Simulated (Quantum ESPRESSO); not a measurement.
# KClO2: valence-band photoemission, part 13 of 16

Wanted: projected DOS of KClO2, weighted into photoemission and X-ray emission spectra, at several levels of theory.

Quantum ESPRESSO 7.5; DFT, PBEsol, plane waves, ultrasoft GBRV pseudopotentials, scalar-relativistic (the session's first sound run).

So far. Step 9 (With LDA: bands): At this level the gap is 2.11 eV on the path. Step 10 (A coarser DOS mesh: self-consistent run): The run ends at a pressure of 0.12 GPa, with forces up to 0.49 eV/Å.

**13. Other settings: self-consistent run: diagonalization = "cg"**

This step: DFT, PBEsol, plane waves, ultrasoft GBRV pseudopotentials, scalar-relativistic; changed: diagonalization = "cg" (Quantum ESPRESSO 7.5).

Some settings are changed to see whether the read-outs move.

scf.in reads:

```
&control
  calculation = 'scf'
  prefix = 'pes'
  outdir = './tmp'
  pseudo_dir = './pp'
  tprnfor = .true.
  tstress = .true.
/
&system
  ibrav = 0
  nat = 8
  ntyp = 3
  ecutwfc = 40.0
  ecutrho = 200.0
  occupations = 'smearing'
  nbnd = 48
  smearing = 'fd'
  degauss = 0.00147
/
&electrons
  conv_thr = 4.8e-08
  mixing_beta = 0.5
  electron_maxstep = 120
  diagonalization = 'cg'
/
ATOMIC_SPECIES
K 39.0983 k_pbesol_v1.4.uspp.F.UPF
Cl 35.4500 cl_pbesol_v1.4.uspp.F.UPF
O 15.9990 o_pbesol_v1.2.uspp.F.UPF
CELL_PARAMETERS angstrom
 3.072300000 -3.189900000 0.000000000
 3.072300000 3.189900000 0.000000000
 0.000000000 0.000000000 7.375500000
ATOMIC_POSITIONS crystal
K 0.000000000 0.000000000 0.500000000
K 0.000000000 0.000000000 0.000000000
Cl 0.468610000 0.531390000 0.750000000
Cl 0.531390000 0.468610000 0.250000000
O 0.881600000 0.531000000 0.250000000
O 0.118400000 0.469000000 0.750000000
O 0.531000000 0.881600000 0.750000000
O 0.469000000 0.118400000 0.250000000
K_POINTS automatic
6 6 4 0 0 0
```

Command:

```bash
$ OMP_NUM_THREADS=1 mpirun -n 4 pw.x -nk 4 -in scf.in > scf.out
```

The program printed:

```text
[banner, memory and clock lines left out]
Program PWSCF v.7.5 starts

          URL

     Message from routine setup:
     using ibrav=0 with symmetry is DISCOURAGED, use correct ibrav instead

     G-vector sticks info

     bravais-lattice index     =            0
     lattice parameter (alat)  =       8.3693  a.u.
     unit-cell volume          =     975.5707 (a.u.)^3
     number of atoms/cell      =            8
     number of atomic types    =            3
     number of electrons       =        56.00
     number of Kohn-Sham states=           48
     kinetic-energy cutoff     =      40.0000  Ry
     charge density cutoff     =     200.0000  Ry
     scf convergence threshold =      4.8E-08
     mixing beta               =       0.5000
     number of iterations used =            8  plain     mixing
     Exchange-correlation= SLA  PW   PSX  PSC
                           (   1   4  10   8   0   0   0)

     celldm(1)=   8.369266  celldm(2)=   0.000000  celldm(3)=   0.000000
     celldm(4)=   0.000000  celldm(5)=   0.000000  celldm(6)=   0.000000

     crystal axes: (cart. coord. in units of alat)
               a(1) = (   0.693705  -0.720259   0.000000 )
               a(2) = (   0.693705   0.720259   0.000000 )
               a(3) = (   0.000000   0.000000   1.665340 )

     reciprocal axes: (cart. coord. in units 2 pi/alat)
               b(1) = (  0.720767 -0.694195  0.000000 )
               b(2) = (  0.720767  0.694195 -0.000000 )
               b(3) = ( -0.000000  0.000000  0.600478 )

     PseudoPot. # 1 for K  read from file:
     ./pp/k_pbesol_v1.4.uspp.F.UPF
     Pseudo is Ultrasoft + core correction, Zval =  9.0
     Generated by new atomic code, or converted to UPF format
     Using radial grid of  841 points,  6 beta functions with:
                l(1) =   0
                l(2) =   0
                l(3) =   1
                l(4) =   1
                l(5) =   2
                l(6) =   2
     Q(r) pseudized with  6 coefficients,  rinner =    1.500   1.500   1.500
                                                       1.500   1.500

     PseudoPot. # 2 for Cl read from file:
     ./pp/cl_pbesol_v1.4.uspp.F.UPF
     Pseudo is Ultrasoft + core correction, Zval =  7.0
     Generated by new atomic code, or converted to UPF format
     Using radial grid of  909 points,  6 beta functions with:
                l(1) =   0
                l(2) =   0
                l(3) =   1
                l(4) =   1
                l(5) =   2
                l(6) =   2
     Q(r) pseudized with  8 coefficients,  rinner =    1.300   1.300   1.300
                                                       1.300   1.300

     PseudoPot. # 3 for O  read from file:
     ./pp/o_pbesol_v1.2.uspp.F.UPF
     Pseudo is Ultrasoft + core correction, Zval =  6.0
     Generated by new atomic code, or converted to UPF format
     Using radial grid of  737 points,  5 beta functions with:
                l(1) =   0
                l(2) =   0
                l(3) =   1
                l(4) =   1
                l(5) =   2
     Q(r) pseudized with  8 coefficients,  rinner =    0.900   0.900   0.900
                                                       0.900   0.900

     atomic species   valence    mass     pseudopotential
     K                 9.00    39.09830     K ( 1.00)
     Cl                7.00    35.45000     Cl( 1.00)
     O                 6.00    15.99900     O ( 1.00)

      8 Sym. Ops., with inversion, found ( 4 have fractional translation)

   Cartesian axes

     site n.     atom                  positions (alat units)
         1        K      tau(   1) = (   0.0000000   0.0000000   0.8326701  )
         2        K      tau(   2) = (   0.0000000   0.0000000   0.0000000  )
         3        Cl     tau(   3) = (   0.6937055   0.0452178   1.2490051  )
         4        Cl     tau(   4) = (   0.6937055  -0.0452178   0.4163350  )
         5        O      tau(   5) = (   0.9799283  -0.2525227   0.4163350  )
         6        O      tau(   6) = (   0.4074826   0.2525227   1.2490051  )
         7        O      tau(   7) = (   0.9799283   0.2525227   1.2490051  )
         8        O      tau(   8) = (   0.4074826  -0.2525227   0.4163350  )

     number of k points=    39  Fermi-Dirac smearing, width (Ry)=  0.0015
                       cart. coord. in units 2pi/alat
        k(    1) = (   0.0000000   0.0000000   0.0000000), wk =   0.0138889
        k(    2) = (   0.0000000   0.0000000   0.1501195), wk =   0.0277778
        k(    3) = (   0.0000000   0.0000000  -0.3002390), wk =   0.0138889
        k(    4) = (   0.1201278   0.1156992   0.0000000), wk =   0.0555556
        k(    5) = (   0.1201278   0.1156992   0.1501195), wk =   0.1111111
        k(    6) = (   0.1201278   0.1156992  -0.3002390), wk =   0.0555556
        k(    7) = (   0.2402557   0.2313983   0.0000000), wk =   0.0555556
        k(    8) = (   0.2402557   0.2313983   0.1501195), wk =   0.1111111
        k(    9) = (   0.2402557   0.2313983  -0.3002390), wk =   0.0555556
        k(   10) = (  -0.3603835  -0.3470975   0.0000000), wk =   0.0277778
        k(   11) = (  -0.3603835  -0.3470975   0.1501195), wk =   0.0555556
        k(   12) = (  -0.3603835  -0.3470975  -0.3002390), wk =   0.0277778
        k(   13) = (   0.2402557   0.0000000   0.0000000), wk =   0.0277778
        k(   14) = (   0.2402557   0.0000000   0.1501195), wk =   0.0555556
        k(   15) = (   0.2402557   0.0000000  -0.3002390), wk =   0.0277778
        k(   16) = (   0.3603835   0.1156992   0.0000000), wk =   0.0555556
[...]
k(   32) = (  -0.1201278  -0.5784958   0.1501195), wk =   0.1111111
        k(   33) = (  -0.1201278  -0.5784958  -0.3002390), wk =   0.0555556
        k(   34) = (  -0.0000000  -0.4627966   0.0000000), wk =   0.0277778
        k(   35) = (  -0.0000000  -0.4627966   0.1501195), wk =   0.0555556
        k(   36) = (  -0.0000000  -0.4627966  -0.3002390), wk =   0.0277778
        k(   37) = (  -0.7207670   0.0000000   0.0000000), wk =   0.0138889
        k(   38) = (  -0.7207670   0.0000000   0.1501195), wk =   0.0277778
        k(   39) = (  -0.7207670   0.0000000  -0.3002390), wk =   0.0138889

     Dense  grid:    46547 G-vectors     FFT dimensions: (  40,  40,  64)

     Smooth grid:    33331 G-vectors     FFT dimensions: (  36,  36,  60)

     Check: negative core charge=   -0.000002

     Initial potential from superposition of free atoms

     starting charge      54.9926, renormalised to      56.0000

     negative rho (up, down):  2.967E-02 0.000E+00
     Starting wfcs are   40 randomized atomic wfcs +    8 random wfcs

[...]
iteration #  9     ecut=    40.00 Ry     beta= 0.50
     CG style diagonalization
     ethr =  5.05E-09,  avg # of iterations =  5.6

     negative rho (up, down):  2.569E-02 0.000E+00

     total energy              =    -309.00077569 Ry
     estimated scf accuracy    <       0.00000086 Ry

     iteration # 10     ecut=    40.00 Ry     beta= 0.50
     CG style diagonalization
     c_bands:  1 eigenvalues not converged
     ethr =  1.53E-09,  avg # of iterations =  4.8

     negative rho (up, down):  2.569E-02 0.000E+00

     total energy              =    -309.00077882 Ry
     estimated scf accuracy    <       0.00000028 Ry

     iteration # 11     ecut=    40.00 Ry     beta= 0.50
     CG style diagonalization
     ethr =  4.92E-10,  avg # of iterations =  4.3

     negative rho (up, down):  2.569E-02 0.000E+00

     End of self-consistent calculation

          k = 0.0000 0.0000 0.0000 (  4171 PWs)   bands (ev):

   -24.5675 -24.5311 -18.6530 -18.6336 -15.0304 -15.0304  -8.7157  -8.2604
    -8.1432  -8.0997  -8.0739  -8.0614  -7.9835  -7.7328  -3.3218  -3.3081
    -3.2699  -3.1277  -2.7441  -1.8429   1.3420   1.5194   1.5320   1.5856
     1.8075   1.8376   4.2534   4.7451   7.8806   9.2286   9.4877   9.6386
     9.7646  10.2411  10.5617  11.7062  11.9841  12.2316  12.7462  13.0052
    13.0693  13.5685  13.6951  13.8308  13.8484  14.0496  14.1532  15.7100

          k = 0.0000 0.0000 0.1501 (  4176 PWs)   bands (ev):

   -24.5622 -24.5365 -18.6501 -18.6364 -15.0304 -15.0304  -8.6644  -8.3598
    -8.1334  -8.0943  -8.0837  -8.0671  -7.9167  -7.7554  -3.3040  -3.3030
    -3.2760  -3.1805  -2.5971  -1.9756   1.3754   1.5083   1.5646   1.6154
     1.7769   1.7943   4.3197   4.6657   8.0910   9.0576   9.5054   9.6125
     9.8399  10.3760  10.5417  11.6923  11.9036  12.3355  12.3848  12.9097
    13.0696  13.2975  13.7275  13.8742  13.8994  14.0665  14.3931  15.3312

          k = 0.0000 0.0000-0.3002 (  4188 PWs)   bands (ev):

   -24.5494 -24.5494 -18.6432 -18.6432 -15.0304 -15.0304  -8.5291  -8.5291
    -8.1087  -8.1087  -8.0810  -8.0810  -7.8210  -7.8210  -3.2899  -3.2899
    -3.2540  -3.2540  -2.2846  -2.2846   1.4465   1.4465   1.6572   1.6572
     1.7190   1.7190   4.4865   4.4865   8.5910   8.5911   9.5546   9.5548
[...]
k = 0.1201 0.1157 0.0000 (  4193 PWs)   bands (ev):

[...]
k = 0.1201 0.1157 0.1501 (  4178 PWs)   bands (ev):

[...]
k = 0.1201 0.1157-0.3002 (  4178 PWs)   bands (ev):

[...]
k = 0.2403 0.2314 0.0000 (  4164 PWs)   bands (ev):

[...]
k = 0.2403 0.2314 0.1501 (  4181 PWs)   bands (ev):

[...]
k = 0.2403 0.2314-0.3002 (  4168 PWs)   bands (ev):

[...]
k =-0.3604-0.3471 0.0000 (  4166 PWs)   bands (ev):

[...]
k =-0.3604-0.3471 0.1501 (  4170 PWs)   bands (ev):

[...]
k =-0.3604-0.3471-0.3002 (  4172 PWs)   bands (ev):

[...]
k = 0.2403 0.0000 0.0000 (  4166 PWs)   bands (ev):

[...]
k = 0.2403 0.0000 0.1501 (  4171 PWs)   bands (ev):

[...]
k = 0.2403 0.0000-0.3002 (  4162 PWs)   bands (ev):

[...]
k = 0.3604 0.1157 0.0000 (  4165 PWs)   bands (ev):

[...]
k = 0.3604 0.1157 0.1501 (  4167 PWs)   bands (ev):

[...]
k = 0.3604 0.1157-0.3002 (  4172 PWs)   bands (ev):

[...]
k =-0.2403-0.4628 0.0000 (  4157 PWs)   bands (ev):

[...]
k =-0.2403-0.4628 0.1501 (  4168 PWs)   bands (ev):

[...]
k =-0.2403-0.4628-0.3002 (  4160 PWs)   bands (ev):

[...]
k =-0.1201-0.3471 0.0000 (  4167 PWs)   bands (ev):

[...]
k =-0.1201-0.3471 0.1501 (  4170 PWs)   bands (ev):

[...]
k =-0.1201-0.3471-0.3002 (  4174 PWs)   bands (ev):

[...]
k = 0.0000-0.2314 0.0000 (  4186 PWs)   bands (ev):

[...]
k = 0.0000-0.2314 0.1501 (  4176 PWs)   bands (ev):

[...]
k = 0.0000-0.2314-0.3002 (  4176 PWs)   bands (ev):

[...]
k = 0.4805 0.0000 0.0000 (  4148 PWs)   bands (ev):

[...]
k = 0.4805 0.0000 0.1501 (  4168 PWs)   bands (ev):

[...]
k = 0.4805 0.0000-0.3002 (  4170 PWs)   bands (ev):

[...]
k =-0.1201-0.5785 0.0000 (  4143 PWs)   bands (ev):

[...]
k =-0.1201-0.5785 0.1501 (  4163 PWs)   bands (ev):

[...]
k =-0.1201-0.5785-0.3002 (  4160 PWs)   bands (ev):

[...]
k =-0.0000-0.4628 0.0000 (  4166 PWs)   bands (ev):

[...]
k =-0.0000-0.4628 0.1501 (  4161 PWs)   bands (ev):

[...]
k =-0.0000-0.4628-0.3002 (  4170 PWs)   bands (ev):

[...]
k =-0.7208 0.0000 0.0000 (  4148 PWs)   bands (ev):

[...]
k =-0.7208 0.0000 0.1501 (  4140 PWs)   bands (ev):

[...]
9.9532  11.6355  11.9415  12.8710  13.0605  13.0744  13.1154  13.3486
    13.5793  13.8436  14.0227  14.1331  14.1928  14.2951  14.3755  14.4996

          k =-0.7208 0.0000-0.3002 (  4148 PWs)   bands (ev):

   -24.5396 -24.5396 -18.5204 -18.5204 -15.1999 -15.1999  -9.1460  -9.1460
    -8.1755  -8.1755  -8.1169  -8.1169  -7.9935  -7.9935  -2.3716  -2.3716
    -2.2241  -2.2241  -2.0126  -2.0126   1.4514   1.4514   1.5132   1.5132
     2.1382   2.1382   3.8494   3.8494   7.0459   7.0459   7.1420   7.1420
    10.7746  10.7749  12.6777  12.6780  13.0349  13.0350  13.3847  13.3849
    13.4150  13.4153  13.8304  13.8306  14.1382  14.1386  14.4394  14.4397

     the Fermi energy is     6.3411 ev

!    total energy              =    -309.00077932 Ry
     estimated scf accuracy    <       0.00000004 Ry
     smearing contrib. (-TS)   =      -0.00000000 Ry
     internal energy E=F+TS    =    -309.00077932 Ry

     The total energy is F=E-TS. E is the sum of the following terms:
     one-electron contribution =    -118.28146526 Ry
     hartree contribution      =      83.28760681 Ry
     xc contribution           =     -65.43574993 Ry
     ewald contribution        =    -208.57117094 Ry

     convergence has been achieved in  11 iterations

     negative rho (up, down):  2.569E-02 0.000E+00

     Forces acting on atoms (cartesian axes, Ry/au):

     atom    1 type  1   force =     0.00000000    0.00000000    0.00000000
     atom    2 type  1   force =     0.00000000    0.00000000    0.00000000
     atom    3 type  2   force =    -0.00000000   -0.01908111    0.00000000
     atom    4 type  2   force =    -0.00000000    0.01908111   -0.00000000
     atom    5 type  3   force =     0.01600693   -0.00903094    0.00000000
     atom    6 type  3   force =    -0.01600693    0.00903094    0.00000000
     atom    7 type  3   force =     0.01600693    0.00903094   -0.00000000
     atom    8 type  3   force =    -0.01600693   -0.00903094    0.00000000

     Total force =     0.045599     Total SCF correction =     0.000423

     Computing stress (Cartesian axis) and pressure

     negative rho (up, down):  2.569E-02 0.000E+00
          total   stress  (Ry/bohr**3)                   (kbar)     P=        1.33
   0.00007349   0.00000000   0.00000000           10.81        0.00        0.00
   0.00000000   0.00000787   0.00000000            0.00        1.16        0.00
   0.00000000   0.00000000  -0.00005422            0.00        0.00       -7.98

     XML data file, charge density, pseudopotentials, collected wavefunctions

                                        0.00s GPU  (   21449 calls)
```

Run time: 2.2 min. Hardware: 4 MPI ranks of Arm Neoverse V1, shared host.

Numbers from this step:

```
Fermi energy : 6.341 eV
pressure     : 0.133 GPa
```

Against step 2 (now other solver), the free energy stays within 0.05 meV an atom, the gap on the k-mesh stays at 2.19 eV and the pressure goes from 0.117 GPa to 0.133 GPa. The two runs end at the same energy.

(Part 13 of 16 ends here.)

[Logs are printed without paths, hosts, clocks, repeated set-up lines and the standing remarks that a program may print on its own settings, such as how far it seeks lower states.]

[Hosts, paths, dates, database ids (printed as entryN), source tags and the programs' standing remarks are cut or masked in the printed files.]

[Maps of the electrostatic potential energy from the unnamed code leave out the sawtooth potential of an applied field or a dipole correction, so their vacuum need not be flat; work functions include it.]

[Peak lists hold at most the 14 tallest peaks of each spectrum; further lines can be left out.]
